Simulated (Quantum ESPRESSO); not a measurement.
# ZrO2 (Cubic zirconia): phonons by level of theory, part 5 of 6

Wanted: the same phonon run on ZrO2 (Cubic zirconia) at several levels.

Quantum ESPRESSO 7.5; DFT LDA, scalar-relativistic, plane waves, PseudoDojo norm-conserving pseudopotentials.

So far, mean static dielectric tensor (ions relaxed, fixed cell): step 6 (zone-centre analysis) 36.5; step 11 (PBE PseudoDojo norm-conserving, cell volume +5.4 %) 48.5; step 17 (optB88-vdW GBRV ultrasoft, cell volume +5.1 %, cutoff 45 Ry) 42.4.

The database entry behind the starting cell differs from later determinations by our own check (about 0.5 % short), so it need not match the best structure at ambient conditions.

### 20. Relaxation, PBE+D3(BJ), GBRV ultrasoft

The potential files stay those of the level before.

This step: DFT PBE+D3(BJ), scalar-relativistic, plane waves, GBRV ultrasoft pseudopotentials (Quantum ESPRESSO 7.5).

Contents of relax.in:

```
 &control
    calculation='vc-relax',
    prefix='x',
    outdir='./tmp',
    pseudo_dir='./pseudo',
    tprnfor=.true.,
    tstress=.true.,
    forc_conv_thr=2.0d-05,
    etot_conv_thr=1.0d-07,
    nstep=40,
 /
 &system
    ibrav=2,
    celldm(1)=9.49455726,
    nat=3,
    ntyp=2,
    ecutwfc=54,
    ecutrho=324.0,
    occupations='fixed',
    nbnd=14,
    vdw_corr='grimme-d3',
    dftd3_version=4,
    dftd3_threebody=.false.,
 /
 &electrons
    conv_thr=1.0d-11,
    mixing_beta=0.7,
    electron_maxstep=100,
 /
 &ions
 /
 &cell
    press_conv_thr=0.2,
 /
ATOMIC_SPECIES
 Zr     91.2240  Zr.upf
 O      15.9990  O.upf
ATOMIC_POSITIONS crystal
 Zr     0.000000000   0.000000000   0.000000000
 O      0.750000000   0.750000000   0.750000000
 O      0.250000000   0.250000000   0.250000000
K_POINTS automatic
 8 8 8 0 0 0
```

Command:

```bash
$ OMP_NUM_THREADS=1 mpirun -n 4 pw.x -nk 4 -in relax.in > relax.out
```

The log of the run:

```text
[banners, grids, parts of the stress and lines that vanish by symmetry left out]
[banner, memory and clock lines left out]
Program PWSCF v.7.5

[...]
kinetic-energy cutoff     =      54.0000  Ry
     charge density cutoff     =     324.0000  Ry
     scf convergence threshold =      1.0E-11
[...]
energy convergence thresh.=      1.0E-07
     force convergence thresh. =      2.0E-05
     press convergence thresh. =      2.0E-01
     Exchange-correlation= SLA  PW   PBE  PBE
                           (   1   4   3   4   0   0   0)
[...]
48 Sym. Ops., with inversion, found
[...]
number of k points=    29
[...]
End of self-consistent calculation
[...]
highest occupied, lowest unoccupied level (ev):    12.8973   16.3700
!    total energy              =    -164.25893810 Ry
[...]
convergence has been achieved in  13 iterations
[...]
charge density cutoff     =     324.0000  Ry
     scf convergence threshold =      1.0E-13
[...]
press convergence thresh. =      2.0E-01
     Exchange-correlation= SLA  PW   PBE  PBE
                           (   1   4   3   4   0   0   0)
[...]
48 Sym. Ops., with inversion, found
[...]
number of k points=    29
[...]
End of self-consistent calculation
[...]
highest occupied, lowest unoccupied level (ev):    12.2769   15.6481
!    total energy              =    -164.26171628 Ry
[...]
convergence has been achieved in  18 iterations
[...]
atom    1 type  1   force =    -0.00000000   -0.00000000    0.00000000
     atom    2 type  2   force =    -0.00000000    0.00000000    0.00000000
     atom    3 type  2   force =     0.00000000   -0.00000000   -0.00000000
     Total force =     0.000000     Total SCF correction =     0.000000
[...]
total   stress  (Ry/bohr**3)                   (kbar)     P=        0.18
[...]
XML data file, charge density, pseudopotentials, collected wavefunctions
```

Wall time 15 s (4 MPI ranks of Intel Xeon 6975P-C (Granite Rapids), shared host).

Step by step:

| step | energy less that of the first step (eV) | largest force (eV/Å) | pressure (GPa) | volume (Å³) |
| --- | --- | --- | --- | --- |
| 1 | 0.0000 | 0.0000 | 9.89 | 31.71 |
| 2 | -0.0318 | 0.0000 | -3.06 | 33.33 |
| 3 | -0.0358 | 0.0000 | -0.19 | 32.93 |
| 4 | -0.0359 | 0.0000 | 0.00 | 32.91 |
| 5 | -0.0359 | 0.0000 | 0.00 | 32.91 |
| 6 | -0.0378 | 0.0000 | 0.02 | 32.91 |

| conventional cell, symmetrised | before | after | change |
| --- | --- | --- | --- |
| a (Å) | 5.024 | 5.087 | +1.2 % |
| b (Å) | 5.024 | 5.087 | +1.2 % |
| c (Å) | 5.024 | 5.087 | +1.2 % |
| volume (Å³/atom) | 10.57 | 10.97 | +3.8 % |

Final coordinates:

```cif
data_structure
_symmetry_space_group_name_H-M 'P 1'
_symmetry_Int_Tables_number 1
_cell_length_a 3.5970
_cell_length_b 3.5970
_cell_length_c 3.5970
_cell_angle_alpha 60.000
_cell_angle_beta 60.000
_cell_angle_gamma 60.000
_cell_volume 32.91
loop_
_atom_site_label
_atom_site_type_symbol
_atom_site_fract_x
_atom_site_fract_y
_atom_site_fract_z
_atom_site_occupancy
Zr1 Zr 0.00000 0.00000 0.00000 1
O2 O 0.75000 0.75000 0.75000 1
O3 O 0.25000 0.25000 0.25000 1
```

This step gave:

| Quantity | Value |
| --- | --- |
| volume per atom | 10.97 Å³ |
| pressure | 0.018 GPa |
| gap on the k-mesh | 3.371 eV |

The volume changes by +3.8 % from the cell with which this run began.

### 21. Self-consistent run for the response, PBE+D3(BJ), GBRV ultrasoft

Contents of scf.in:

```
 &control
    calculation='scf',
    prefix='x',
    outdir='./tmp',
    pseudo_dir='./pseudo',
    tprnfor=.true.,
    tstress=.true.,
 /
 &system
    ibrav=2,
    celldm(1)=9.61295131,
    nat=3,
    ntyp=2,
    ecutwfc=45.0,
    ecutrho=270.0,
    occupations='fixed',
    nbnd=14,
    vdw_corr='grimme-d3',
    dftd3_version=4,
    dftd3_threebody=.false.,
 /
 &electrons
    conv_thr=1.0d-12,
    mixing_beta=0.7,
    electron_maxstep=100,
 /
ATOMIC_SPECIES
 Zr     91.2240  Zr.upf
 O      15.9990  O.upf
ATOMIC_POSITIONS crystal
 Zr     0.000000000   0.000000000   0.000000000
 O      0.750000000   0.750000000   0.750000000
 O      0.250000000   0.250000000   0.250000000
K_POINTS automatic
 8 8 8 0 0 0
```

Command:

```bash
$ OMP_NUM_THREADS=1 mpirun -n 4 pw.x -nk 4 -in scf.in > scf.out
```

The log of the run:

```text
[banners, grids, parts of the stress and lines that vanish by symmetry left out]
[banner, memory and clock lines left out]
Program PWSCF v.7.5

[...]
kinetic-energy cutoff     =      45.0000  Ry
     charge density cutoff     =     270.0000  Ry
     scf convergence threshold =      1.0E-12
[...]
Exchange-correlation= SLA  PW   PBE  PBE
                           (   1   4   3   4   0   0   0)
[...]
48 Sym. Ops., with inversion, found
[...]
number of k points=    29
[...]
End of self-consistent calculation
[...]
highest occupied, lowest unoccupied level (ev):    12.2782   15.6488
!    total energy              =    -164.26074194 Ry
[...]
convergence has been achieved in  16 iterations
[...]
atom    1 type  1   force =     0.00000000    0.00000000    0.00000000
     atom    2 type  2   force =     0.00000000   -0.00000000    0.00000000
     atom    3 type  2   force =     0.00000000    0.00000000   -0.00000000
     Total force =     0.000000     Total SCF correction =     0.000000
[...]
total   stress  (Ry/bohr**3)                   (kbar)     P=        1.53
[...]
XML data file, charge density, pseudopotentials, collected wavefunctions
```

Run time: 4.1 s. Hardware: 4 MPI ranks; 15 s of CPU time.

Read from the output:

```yaml
pressure: 0.153 GPa
```

### 22. Hessian of the dispersion term, PBE+D3(BJ), GBRV ultrasoft

The dispersion term is no part of the electronic response, so its second derivatives are made apart and read by ph.x.

Contents of d3hess.in:

```
 &input
    prefix='x',
    outdir='./tmp',
    step=0.001,
 /
```

Command:

```bash
$ d3hess.x -in d3hess.in > d3hess.out
```

The log of the run:

```text
[banner, memory and clock lines left out]
Program d3hess v.7.5

     ./tmp/x.save/

     IMPORTANT: XC functional enforced from input :
     Exchange-correlation= PBE
                           (   1   4   3   4   0   0   0)
     Any further DFT definition will be discarded
     Please, verify this is what you really want

     G-vector sticks info

     Check: negative core charge=   -0.000003

     negative rho (up, down):  6.579E-02 0.000E+00

     Differentiation step:           0.001000000000
     DFT-D3 version:    4
     DFT-D3 threebody: F
     Using a general (and memory consuming) algorithm for any q

 |G(force)| =   1.3259761454932411E-002  supercell gradient
 |G(force)| =   1.0911029813311732E-008  supercell gradient for atoms in the unit cell
 |G(force)| =   1.0911029813311732E-008  unit cell gradient

     Number of images for CN:    8   8   8

     Number of images for VdW:   18  18  18

     DFT-D3 dispersion forces in the unit cell:
     atom    1 type  1   force =     0.00000000   -0.00000000   -0.00000000
     atom    2 type  2   force =    -0.00000000    0.00000000    0.00000000
     atom    3 type  2   force =     0.00000000   -0.00000000   -0.00000000

     Number of cells replicated along each semiaxis:   18  18  18

     Number of cells used for Hessian allocations:   18  18  18
     Number of cells in the supercell (Hessian):     50653
     Number of atoms in the supercell (Hessian):    151959
     Hessian allocation dimensions:   4102893

     Three body terms in DFT-D3 disabled for Hessian calculation
     Displacement step:    1   1  -1

 |G(force)| =   1.8397282518367468E-002  supercell gradient
 |G(force)| =   1.8774084539532108E-007  supercell gradient for atoms in the unit cell
 |G(force)| =   1.8774084539532108E-007  unit cell gradient
     Displacement step:    1   1   1

 |G(force)| =   1.8397229107539385E-002  supercell gradient
 |G(force)| =   1.8774084539933163E-007  supercell gradient for atoms in the unit cell
 |G(force)| =   1.8774084539933163E-007  unit cell gradient
 |H(unit cell)| =   3.7548169079465271E-007
     Displacement step:    1   2  -1

 |G(force)| =   1.8397229107539451E-002  supercell gradient
 |G(force)| =   1.8774084540138123E-007  supercell gradient for atoms in the unit cell
 |G(force)| =   1.8774084540138123E-007  unit cell gradient
     Displacement step:    1   2   1

 |G(force)| =   1.8397282518367419E-002  supercell gradient
 |G(force)| =   1.8774084539729396E-007  supercell gradient for atoms in the unit cell
 |G(force)| =   1.8774084539729396E-007  unit cell gradient
 |H(unit cell)| =   3.7548169079867516E-007
     Displacement step:    1   3  -1

 |G(force)| =   1.8397229107539322E-002  supercell gradient
 |G(force)| =   1.8774084539922932E-007  supercell gradient for atoms in the unit cell
 |G(force)| =   1.8774084539922932E-007  unit cell gradient
     Displacement step:    1   3   1

 |G(force)| =   1.8397282518367811E-002  supercell gradient
 |G(force)| =   1.8774084539533683E-007  supercell gradient for atoms in the unit cell
 |G(force)| =   1.8774084539533683E-007  unit cell gradient
 |H(unit cell)| =   3.7548169079456610E-007
     Displacement step:    2   1  -1

 |G(force)| =   1.3259897307379019E-002  supercell gradient
 |G(force)| =   7.6649796116819438E-008  supercell gradient for atoms in the unit cell
 |G(force)| =   7.6649796116819438E-008  unit cell gradient
     Displacement step:    2   1   1

 |G(force)| =   1.3259845594138227E-002  supercell gradient
 |G(force)| =   6.2112614141411341E-008  supercell gradient for atoms in the unit cell
 |G(force)| =   6.2112614141411341E-008  unit cell gradient
 |H(unit cell)| =   1.3148849678095381E-007
     Displacement step:    2   2  -1

 |G(force)| =   1.3259845594138321E-002  supercell gradient
 |G(force)| =   6.2112614143476196E-008  supercell gradient for atoms in the unit cell
 |G(force)| =   6.2112614143476196E-008  unit cell gradient
     Displacement step:    2   2   1

 |G(force)| =   1.3259897307378969E-002  supercell gradient
 |G(force)| =   7.6649796109663916E-008  supercell gradient for atoms in the unit cell
 |G(force)| =   7.6649796109663916E-008  unit cell gradient
 |H(unit cell)| =   1.3148849678512944E-007
     Displacement step:    2   3  -1

 |G(force)| =   1.3259845594138304E-002  supercell gradient
 |G(force)| =   6.2112614141654347E-008  supercell gradient for atoms in the unit cell
 |G(force)| =   6.2112614141654347E-008  unit cell gradient
     Displacement step:    2   3   1

 |G(force)| =   1.3259897307378959E-002  supercell gradient
 |G(force)| =   7.6649796115551059E-008  supercell gradient for atoms in the unit cell
 |G(force)| =   7.6649796115551059E-008  unit cell gradient
 |H(unit cell)| =   1.3148849678022983E-007
     Displacement step:    3   1  -1

 |G(force)| =   1.3207958855324303E-002  supercell gradient
 |G(force)| =   6.2112614144573209E-008  supercell gradient for atoms in the unit cell
 |G(force)| =   6.2112614144573209E-008  unit cell gradient
     Displacement step:    3   1   1

 |G(force)| =   1.3207815740566042E-002  supercell gradient
 |G(force)| =   7.6649796114379745E-008  supercell gradient for atoms in the unit cell
 |G(force)| =   7.6649796114379745E-008  unit cell gradient
 |H(unit cell)| =   1.3148849678447821E-007
     Displacement step:    3   2  -1

 |G(force)| =   1.3207815740566118E-002  supercell gradient
 |G(force)| =   7.6649796110016123E-008  supercell gradient for atoms in the unit cell
 |G(force)| =   7.6649796110016123E-008  unit cell gradient
     Displacement step:    3   2   1

 |G(force)| =   1.3207958855324347E-002  supercell gradient
 |G(force)| =   6.2112614146510387E-008  supercell gradient for atoms in the unit cell
 |G(force)| =   6.2112614146510387E-008  unit cell gradient
 |H(unit cell)| =   1.3148849678552209E-007
     Displacement step:    3   3  -1

 |G(force)| =   1.3207815740565990E-002  supercell gradient
 |G(force)| =   7.6649796114635311E-008  supercell gradient for atoms in the unit cell
 |G(force)| =   7.6649796114635311E-008  unit cell gradient
     Displacement step:    3   3   1

 |G(force)| =   1.3207958855324402E-002  supercell gradient
 |G(force)| =   6.2112614143521710E-008  supercell gradient for atoms in the unit cell
 |G(force)| =   6.2112614143521710E-008  unit cell gradient
 |H(unit cell)| =   1.3148849678219222E-007

     Writing Hessian on file: ./tmp/x.hess

Note: The following floating-point exceptions are signalling: IEEE_UNDERFLOW_FLAG IEEE_DENORMAL
```

Elapsed: 3.4 s, on 1 thread.

### 23. Linear response at Γ, PBE+D3(BJ), GBRV ultrasoft

It starts from a fresh copy of the ground state of step 21.

Contents of ph.in:

```
phonons
 &inputph
    prefix='x',
    outdir='./tmp',
    fildyn='g.dyn',
    tr2_ph=1.0d-18,
    epsil=.true.,
 /
0.000000000000 0.000000000000 0.000000000000
```

Command:

```bash
$ OMP_NUM_THREADS=1 mpirun -n 4 ph.x -nk 4 -in ph.in > ph.out
```

The log of the run:

```text
[banners, grids, parts of the stress and lines that vanish by symmetry left out]
[banner, memory and clock lines left out]
Program PHONON v.7.5

[...]
Exchange-correlation= PBE
                           (   1   4   3   4   0   0   0)
[...]
kinetic-energy cut-off    =      45.0000  Ry
     charge density cut-off    =     270.0000  Ry
     convergence threshold     =      1.0E-18
[...]
Exchange-correlation= PBE
                           (   1   4   3   4   0   0   0)
[...]
q = (   0.0000000   0.0000000   0.0000000 )
     49 Sym.Ops. (with q -> -q+G )
     G cutoff =  632.0006  (  16625 G-vectors)     FFT grid: ( 36, 36, 36)
     G cutoff =  421.3338  (   9185 G-vectors)  smooth grid: ( 30, 30, 30)
     number of k points=    29
[...]
Mode symmetry, O_h (m-3m)  point group:
[...]
Dielectric constant
[...]
End of electric fields calculation
          Dielectric constant in cartesian axis
[...]
Effective charges Sum: Mean:       -0.00372
[...]
Effective charges (d Force / dE) in cartesian axis with asr applied:
           atom    1  Zr    Mean Z*:        5.75679
[...]
atom    2  O     Mean Z*:       -2.87840
[...]
atom    3  O     Mean Z*:       -2.87840
[...]
q = (    0.000000000   0.000000000   0.000000000 )
[...]
freq (    1) =      -0.064800 [THz] =      -2.161493 [cm-1]
     freq (    2) =      -0.064800 [THz] =      -2.161493 [cm-1]
     freq (    3) =      -0.064800 [THz] =      -2.161493 [cm-1]
     freq (    4) =       7.146774 [THz] =     238.390730 [cm-1]
     freq (    5) =       7.146774 [THz] =     238.390730 [cm-1]
     freq (    6) =       7.146774 [THz] =     238.390730 [cm-1]
     freq (    7) =      16.910449 [THz] =     564.071852 [cm-1]
     freq (    8) =      16.910449 [THz] =     564.071852 [cm-1]
     freq (    9) =      16.910449 [THz] =     564.071852 [cm-1]
[...]
Mode symmetry, O_h (m-3m)  point group:
     freq (   1-   3) =         -2.2  [cm-1]   --> T_1u G_15  G_4- I
     freq (   4-   6) =        238.4  [cm-1]   --> T_1u G_15  G_4- I
     freq (   7-   9) =        564.1  [cm-1]   --> T_2g G_25' G_5+ R
```

Run time: 50 s. Hardware: 4 MPI ranks.

Read from the output:

* miss of the charge sum rule: 0.003730 e
* largest acoustic frequency at the zone centre before the sum rule: -2.16 cm⁻¹
* highest optical zone-centre mode (no LO-TO term): 564.1 cm⁻¹
* lowest optical zone-centre mode: 238.4 cm⁻¹
* mean high-frequency dielectric constant: 5.782
* largest Born charge in size (third of the trace): 5.756 e

Born charge (rows field, columns displacement), before the sum rule (e), principal values of the symmetric part by kind of site:

```
atom  atoms with these values    low  middle   high   mean
 Zr1                        1   5.76    5.76   5.76   5.76
  O2                        2  -2.88   -2.88  -2.88  -2.88
```

In full for Zr1:

```
5.76 0.00 0.00
0.00 5.76 0.00
0.00 0.00 5.76
```

The acoustic modes at Γ come out as far as 2.2 cm⁻¹ from zero, where they should vanish, a small numerical error; the Born charges miss their sum rule by 0.0037 e, which is good.

### 24. Modes with the sum rule, PBE+D3(BJ), GBRV ultrasoft

Contents of dynmat.in:

```
 &input
    fildyn='g.dyn',
    asr='simple',
    fileig='dynmat.eig',
    lperm=.true.,
 /
```

Command:

```bash
$ dynmat.x -in dynmat.in > dynmat.out
```

The log of the run:

```text
[banners, grids, parts of the stress and lines that vanish by symmetry left out]
[banner, memory and clock lines left out]
Program DYNMAT v.7.5

     Reading Dynamical Matrix from file g.dyn
     ...Force constants read
     ...epsilon and Z* read
     A direction for q was not specified:TO-LO splitting will be absent

     Polarizability (A^3 units)
     multiply by 0.385525 for Clausius-Mossotti correction
        12.522092   -0.000000   -0.000000
        -0.000000   12.522092   -0.000000
[...]
IR activities are in (D/A)^2/amu units

# mode   [cm-1]    [THz]      IR
    1     -0.00   -0.0000    0.0000
    2     -0.00   -0.0000    0.0000
[...]
8    564.08   16.9106    0.0000
    9    564.08   16.9106    0.0000

Electronic dielectric permittivity tensor (relative, adimensional)
[...]
... with zone-center polar mode contributions
[...]
-0.000000   42.586223   -0.000000
        -0.000000   -0.000000   42.586223

[end of the log left out, with the tail of the file of modes that dynmat.x writes under the same name]
```

Run time: 0.68 s. Hardware: 1 thread.

This step gave:

| Quantity | Value |
| --- | --- |
| mean static dielectric constant | 42.59 |

Unit eigenvectors of the mass-weighted matrix after the sum rule; no LO-TO term. Modes at Γ, with each element's share of the kinetic energy:

```
mode  frequency (cm⁻¹)  symmetry  Zr %  O %
   1               0.0  acoustic    74   26
   2               0.0  acoustic    74   26
   3               0.0  acoustic    74   26
   4             238.4       T1u    26   74
   5             238.4       T1u    26   74
   6             238.4       T1u    26   74
   7             564.1       T2g     0  100
   8             564.1       T2g     0  100
   9             564.1       T2g     0  100
```

With PBE+D3(BJ) and GBRV ultrasoft the highest optical mode lies at 564 cm⁻¹, -3.2 % from the first level, in a cell 3.8 % larger.

[end of part 5 of 6]

[Host names and launcher messages were left out of these logs when they were recorded.]

[Logs are printed without paths, hosts, clocks, repeated set-up lines and the standing remarks that a program may print on its own settings, such as how far it seeks lower states.]

[Hosts, paths, dates, database ids (printed as entryN), source tags and the programs' standing remarks are cut or masked in the printed files.]
